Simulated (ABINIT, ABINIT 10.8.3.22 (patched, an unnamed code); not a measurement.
# CsH (Pm-3m): G0W0 with ABINIT, start to end

How does a plane-wave GW calculation on CsH (Pm-3m) run from the first input to the gap?

Program: ABINIT 10.8.3.22 (patched build). Level of theory: LDA and many-body steps on it, plane waves. Results are calculated unless marked as measured.

Report form: the programs' logs are mostly left out.

### Step 1. The starting structure

It takes space group Pm-3m (No. 221, cubic). The conventional cell has a = 3.818 Å, b = 3.818 Å, c = 3.818 Å, α = 90.00°, β = 90.00°, γ = 90.00°. Nearest to Cs lie 8 H at 3.31 Å. H has 8 Cs at 3.31 Å nearest. Farther neighbours are not listed.

The cell and positions are those that the Materials Project relaxed with its own functionals (PBE, PBE+U or r2SCAN), kept fixed. Spin-orbit coupling is left out unless a step names it.

### Step 2. Ground state

This step: ABINIT 10.8.3.22 (patched build); DFT, LDA, plane waves, norm-conserving pseudopotentials.

The ground-state density comes first.

Contents of run.abi:

```
acell 3*1.0 Angstrom
rprim 
  3.818408540000 0.000000000000 0.000000000000
  0.000000000000 3.818408540000 0.000000000000
  0.000000000000 0.000000000000 3.818408540000
ntypat 2
znucl 55 1
natom 2
typat 1 2
xred 
  0.000000000000 0.000000000000 0.000000000000
  0.500000000000 0.500000000000 0.500000000000
pp_dirpath "pseudos"
pseudos "Cs.upf, H.upf"
ecut 31
ngkpt 6 6 6
nshiftk 1
shiftk 0 0 0
kptopt 1
chksymbreak 0
nband 10
occopt 1
tolvrs 1e-10
nstep 60
prtwf 0
optforces 0
optstress 0
indata_prefix "in"
outdata_prefix "out"
tmpdata_prefix "tmp"
```

Run with:

```console
$ abinit run.abi > log
```

Run time: 15 s. Hardware: 1 MPI rank of Arm Neoverse V2, shared host; peak memory 0.07 GiB.

Numbers from this step:

```yaml
total_energy: -653.8213 eV
gap: 2.297 eV
k_of_the_valence_top: 0.5, 0.5, 0.5
k_of_the_conduction_bottom: 0.5, 0, 0
least_direct_gap: 2.488 eV
```

The gap is indirect, with the least direct gap 0.19 eV higher.

### Step 3. Bands along the symmetry lines

Levels along a band path, at the cheap level, show where the edges lie and whether the meshes to come will hold them.

Contents of run.abi:

```
acell 3*1.0 Angstrom
rprim 
  3.818408540000 0.000000000000 0.000000000000
  0.000000000000 3.818408540000 0.000000000000
  0.000000000000 0.000000000000 3.818408540000
ntypat 2
znucl 55 1
natom 2
typat 1 2
xred 
  0.000000000000 0.000000000000 0.000000000000
  0.500000000000 0.500000000000 0.500000000000
pp_dirpath "pseudos"
pseudos "Cs.upf, H.upf"
ecut 31
iscf -2
irdden 1
kptopt 0
nkpt 50
kpt 
  0.00000000 0.00000000 0.00000000
  0.00000000 0.06250000 0.00000000
  0.00000000 0.12500000 0.00000000
  0.00000000 0.18750000 0.00000000
  0.00000000 0.25000000 0.00000000
  0.00000000 0.31250000 0.00000000
  0.00000000 0.37500000 0.00000000
  0.00000000 0.43750000 0.00000000
  0.00000000 0.50000000 0.00000000
  0.06250000 0.50000000 0.00000000
  0.12500000 0.50000000 0.00000000
  0.18750000 0.50000000 0.00000000
  0.25000000 0.50000000 0.00000000
  0.31250000 0.50000000 0.00000000
  0.37500000 0.50000000 0.00000000
  0.43750000 0.50000000 0.00000000
  0.50000000 0.50000000 0.00000000
  0.43750000 0.43750000 0.00000000
  0.37500000 0.37500000 0.00000000
  0.31250000 0.31250000 0.00000000
  0.25000000 0.25000000 0.00000000
  0.18750000 0.18750000 0.00000000
  0.12500000 0.12500000 0.00000000
  0.06250000 0.06250000 0.00000000
  0.00000000 0.00000000 0.00000000
  0.06250000 0.06250000 0.06250000
  0.12500000 0.12500000 0.12500000
  0.18750000 0.18750000 0.18750000
  0.25000000 0.25000000 0.25000000
  0.31250000 0.31250000 0.31250000
  0.37500000 0.37500000 0.37500000
  0.43750000 0.43750000 0.43750000
  0.50000000 0.50000000 0.50000000
  0.43750000 0.50000000 0.43750000
  0.37500000 0.50000000 0.37500000
  0.31250000 0.50000000 0.31250000
  0.25000000 0.50000000 0.25000000
  0.18750000 0.50000000 0.18750000
  0.12500000 0.50000000 0.12500000
  0.06250000 0.50000000 0.06250000
  0.00000000 0.50000000 0.00000000
  0.50000000 0.50000000 0.50000000
  0.50000000 0.50000000 0.43750000
  0.50000000 0.50000000 0.37500000
  0.50000000 0.50000000 0.31250000
  0.50000000 0.50000000 0.25000000
  0.50000000 0.50000000 0.18750000
  0.50000000 0.50000000 0.12500000
  0.50000000 0.50000000 0.06250000
  0.50000000 0.50000000 0.00000000
istwfk *1
nband 12
nbdbuf 2
tolwfr 1e-08
nstep 40
prtwf 0
prtvol 0
indata_prefix "in"
outdata_prefix "out"
tmpdata_prefix "tmp"
```

Run with:

```console
$ abinit run.abi > log
```

Wall time 32 s (1 MPI rank); peak memory 0.09 GiB.

Numbers from this step:

* gap: 2.297 eV
* k of the valence top: 0.5, 0.5, 0.5
* k of the conduction bottom: 0, 0.5, 0
* least direct gap: 2.488 eV

The gap is 2.297 eV, as in the run before at this level.

Electronic bands along the path, in eV, zero at the top of the highest filled band; v1 is the highest filled band, c1 the lowest empty one:

| point | v4 | v3 | v2 | v1 | c1 | c2 | c3 | c4 |
| --- | --- | --- | --- | --- | --- | --- | --- | --- |
| Γ | -7.92 | -7.92 | -7.92 | -2.11 | 3.11 | 3.11 | 6.97 | 9.38 |
| halfway | -8.78 | -7.84 | -7.84 | -1.28 | 3.45 | 3.53 | 6.60 | 6.95 |
| X | -9.47 | -7.75 | -7.75 | -0.26 | 2.30 | 3.91 | 5.92 | 5.92 |
| halfway | -9.32 | -8.51 | -7.68 | -0.77 | 3.29 | 5.31 | 5.33 | 6.31 |
| M | -9.15 | -9.15 | -7.61 | -1.31 | 4.14 | 6.24 | 6.43 | 6.43 |
| halfway | -8.71 | -8.59 | -7.76 | -0.93 | 3.35 | 5.05 | 5.57 | 7.02 |
| Γ | -7.92 | -7.92 | -7.92 | -2.11 | 3.11 | 3.11 | 6.97 | 9.38 |
| halfway | -8.62 | -8.49 | -8.49 | -0.77 | 4.46 | 4.46 | 5.72 | 6.19 |
| R | -8.92 | -8.92 | -8.92 | 0.00 | 2.49 | 2.49 | 2.49 | 10.75 |
| halfway | -9.18 | -8.44 | -8.39 | -0.73 | 3.61 | 4.13 | 6.10 | 6.19 |
| X | -9.47 | -7.75 | -7.75 | -0.26 | 2.30 | 3.91 | 5.92 | 5.92 |
| jump to R | -8.92 | -8.92 | -8.92 | 0.00 | 2.49 | 2.49 | 2.49 | 10.75 |
| halfway | -9.04 | -9.04 | -8.31 | -0.82 | 3.64 | 3.64 | 4.23 | 6.42 |
| M | -9.15 | -9.15 | -7.61 | -1.31 | 4.14 | 6.24 | 6.43 | 6.43 |

### Step 4. Empty states on the mesh, 4×4×4 mesh, 36 bands

The sums over transitions need many empty states on a uniform mesh; this step solves for them.

Contents of run.abi:

```
acell 3*1.0 Angstrom
rprim 
  3.818408540000 0.000000000000 0.000000000000
  0.000000000000 3.818408540000 0.000000000000
  0.000000000000 0.000000000000 3.818408540000
ntypat 2
znucl 55 1
natom 2
typat 1 2
xred 
  0.000000000000 0.000000000000 0.000000000000
  0.500000000000 0.500000000000 0.500000000000
pp_dirpath "pseudos"
pseudos "Cs.upf, H.upf"
ecut 31
ngkpt 4 4 4
nshiftk 1
shiftk 0 0 0
kptopt 1
chksymbreak 0
iscf -2
irdden 1
istwfk *1
nband 36
nbdbuf 4
tolwfr 1e-09
nstep 60
prtvol 0
indata_prefix "in"
outdata_prefix "out"
tmpdata_prefix "tmp"
```

Run with:

```console
$ abinit run.abi > log
```

The job ended after 18 s (1 MPI rank; peak memory 0.07 GiB).

This step gave:

- gap: 2.297 eV
- k of the valence top: 0.5, 0.5, 0.5
- k of the conduction bottom: 0.5, 0, 0
- least direct gap: 2.488 eV
- k points computed: 10
- lowest point of the top converged band, above the valence top: 23.94 eV

On this mesh the gap is 2.297 eV.

### Step 5. Screening, 4×4×4 mesh, 32 bands, screening to 98 eV

The RPA dielectric matrix is built and inverted for each q.

This step: RPA screening on LDA, plane waves, norm-conserving pseudopotentials.

run.abi, as its differences from that of step 4:

```diff
@@ -20,10 +20,11 @@
 chksymbreak 0
-iscf -2
-irdden 1
 istwfk *1
-nband 36
-nbdbuf 4
-tolwfr 1e-09
-nstep 60
-prtvol 0
+occopt 1
+irdwfk 1
+optdriver 3
+nband 32
+ecuteps 3.6
+inclvkb 2
+awtr 1
+symchi 1
 indata_prefix "in"
```

Run with:

```console
$ abinit run.abi > log
```

Wall time 9.6 s (1 MPI rank); peak memory 0.17 GiB.

This step gave:

* ε∞ with local fields, on this mesh, along the program's q direction: 3.828
* the same without local fields: 4.352
* plasma frequency: 15.74 eV
* plane waves in the screening matrix: 123

Local fields lower ε∞ by 12 %. On a Γ-centred mesh this coarse the value itself is usually too large, while a short band sum pulls it down.

### Step 6. Self-energy, 4×4×4 mesh, 32 bands, screening to 98 eV

The self-energy is evaluated for the states that the input lists, and the levels follow from it, in one-shot runs by the linearised quasiparticle equation.

This step: G0W0 on LDA, plane waves, norm-conserving pseudopotentials.

run.abi, as its differences from that of step 5:

```diff
@@ -23,8 +23,19 @@
 irdwfk 1
-optdriver 3
+optdriver 4
 nband 32
+gwcalctyp 0
+ecutsigx 31
+symsigma 1
+nkptgw 3
+kptgw 
+  0.5000000000 0.5000000000 0.5000000000
+  0.5000000000 0.0000000000 0.0000000000
+  0.0000000000 0.0000000000 0.0000000000
+bdgw 
+  2 8
+  3 7
+  2 7
 ecuteps 3.6
-inclvkb 2
-awtr 1
-symchi 1
+irdscr 1
+ppmodel 1
 indata_prefix "in"
```

Run with:

```console
$ abinit run.abi > log
```

Wall time 7.2 s (1 MPI rank); peak memory 0.18 GiB.

This step gave:

| Property | Result |
| --- | --- |
| G0W0 gap on the points computed | 4.232 eV |
| starting gap on the mesh | 2.297 eV |
| k of the valence top | 0.5, 0.5, 0.5 |
| k of the conduction bottom | 0.5, 0, 0 |
| Z at the valence top | 0.774 |
| Z at the conduction bottom | 0.828 |
| least direct G0W0 gap on the computed points | 4.376 eV |

The gap on the mesh goes from 2.30 eV to 4.23 eV, a correction of +1.93 eV.

Limits: finite bands, cutoff and mesh; no spin-orbit coupling; coarse k mesh. v1 is the top filled band, c1 the lowest empty one. Levels before and after the correction, in eV, zero at the valence-band top of each column:

|  | conduction bottom | valence top |
| --- | --- | --- |
| Kohn-Sham | 2.30 | 0.00 |
| G0W0 | 4.23 | 0.00 |

|  | level | energy (eV) |
| --- | --- | --- |
| Kohn-Sham | (0.5 0.5 0.5) v4-v2 | -8.917 |
| Kohn-Sham | (0.5 0.5 0.5) v1 | 0.000 |
| Kohn-Sham | (0.5 0.5 0.5) c1-c3 | 2.488 |
| Kohn-Sham | (0.5 0 0) v3-v2 | -7.754 |
| Kohn-Sham | (0.5 0 0) v1 | -0.262 |
| Kohn-Sham | (0.5 0 0) c1 | 2.297 |
| Kohn-Sham | (0.5 0 0) c2 | 3.906 |
| G0W0 | (0.5 0.5 0.5) v4-v2 | -9.352 |
| G0W0 | (0.5 0.5 0.5) v1 | 0.000 |
| G0W0 | (0.5 0.5 0.5) c1-c3 | 4.376 |
| G0W0 | (0.5 0 0) v3-v2 | -8.121 |
| G0W0 | (0.5 0 0) v1 | -0.305 |
| G0W0 | (0.5 0 0) c1 | 4.232 |
| G0W0 | (0.5 0 0) c2 | 6.132 |

### Step 7. Where the time went

Times are wall times on 1 MPI rank of Arm Neoverse V2, shared host, good to a factor of about two.

| step | time | share | memory (GiB) |
| --- | --- | --- | --- |
| ground state | 15 s | 18 % | 0.07 |
| bands along the symmetry lines | 32 s | 39 % | 0.09 |
| empty states on the mesh | 18 s | 23 % | 0.07 |
| screening | 9.6 s | 12 % | 0.17 |
| self-energy | 7.2 s | 9 % | 0.18 |

### Step 8. Summary of results

```
LDA gap              : 2.30 eV, indirect
G0W0 gap on the mesh : 4.23 eV
GW settings          : 4×4×4 mesh, 32 bands, screening to 98 eV, Godby-Needs plasmon pole
known limits         : not at the basis limit; no spin-orbit coupling; coarse k mesh
```

G0W0 moves the gap on the mesh from 2.30 eV to 4.23 eV (+1.93 eV), with Z of 0.77 and 0.83 at the edges. Local fields lower the RPA ε∞ on this mesh from 4.35 to 3.83; a Γ-centred mesh this coarse tends to raise both, most where the direct gap is narrow, while a short band sum lowers them. Only 3 of the mesh's irreducible points were corrected, so a valley elsewhere could overtake. The dearest step here is «bands along the symmetry lines». Bands and cutoff are finite, so the gap is not at the basis limit. The miss can reach some tenths of an eV and take either sign; the mesh is an error of its own. In the G0W0 run levels were corrected at 3 k points alone, so a gap called «on the mesh» is the least over those, and an edge elsewhere would be missed. The 4×4×4 mesh is coarse for this cell, which bears on the long-range parts of exchange and screening. The many-body steps are scalar-relativistic: spin-orbit coupling is not in them.

[Paths, hosts, dates, memory and timing lines, banners, echoed tables and standing remarks are left out of the program output.]

[Logs are printed without paths, hosts, clocks, repeated set-up lines and the standing remarks that a program may print on its own settings, such as how far it seeks lower states.]

[Runs of the session that timed out or met a known fault of the program may be left out.]

[Hosts, paths, dates, database ids (printed as entryN), source tags and the programs' standing remarks are cut or masked in the printed files.]

[G0W0 gaps are taken among the corrected bands and points alone; a level outside them can change the order at an edge.]

[Where the unnamed code stands beside ABINIT at settings called matched, ABINIT's density can come from a denser mesh and the files from another edition; pairs whose starting gaps differed by over 0.03 eV were left out, so agreement reads better than it is.]
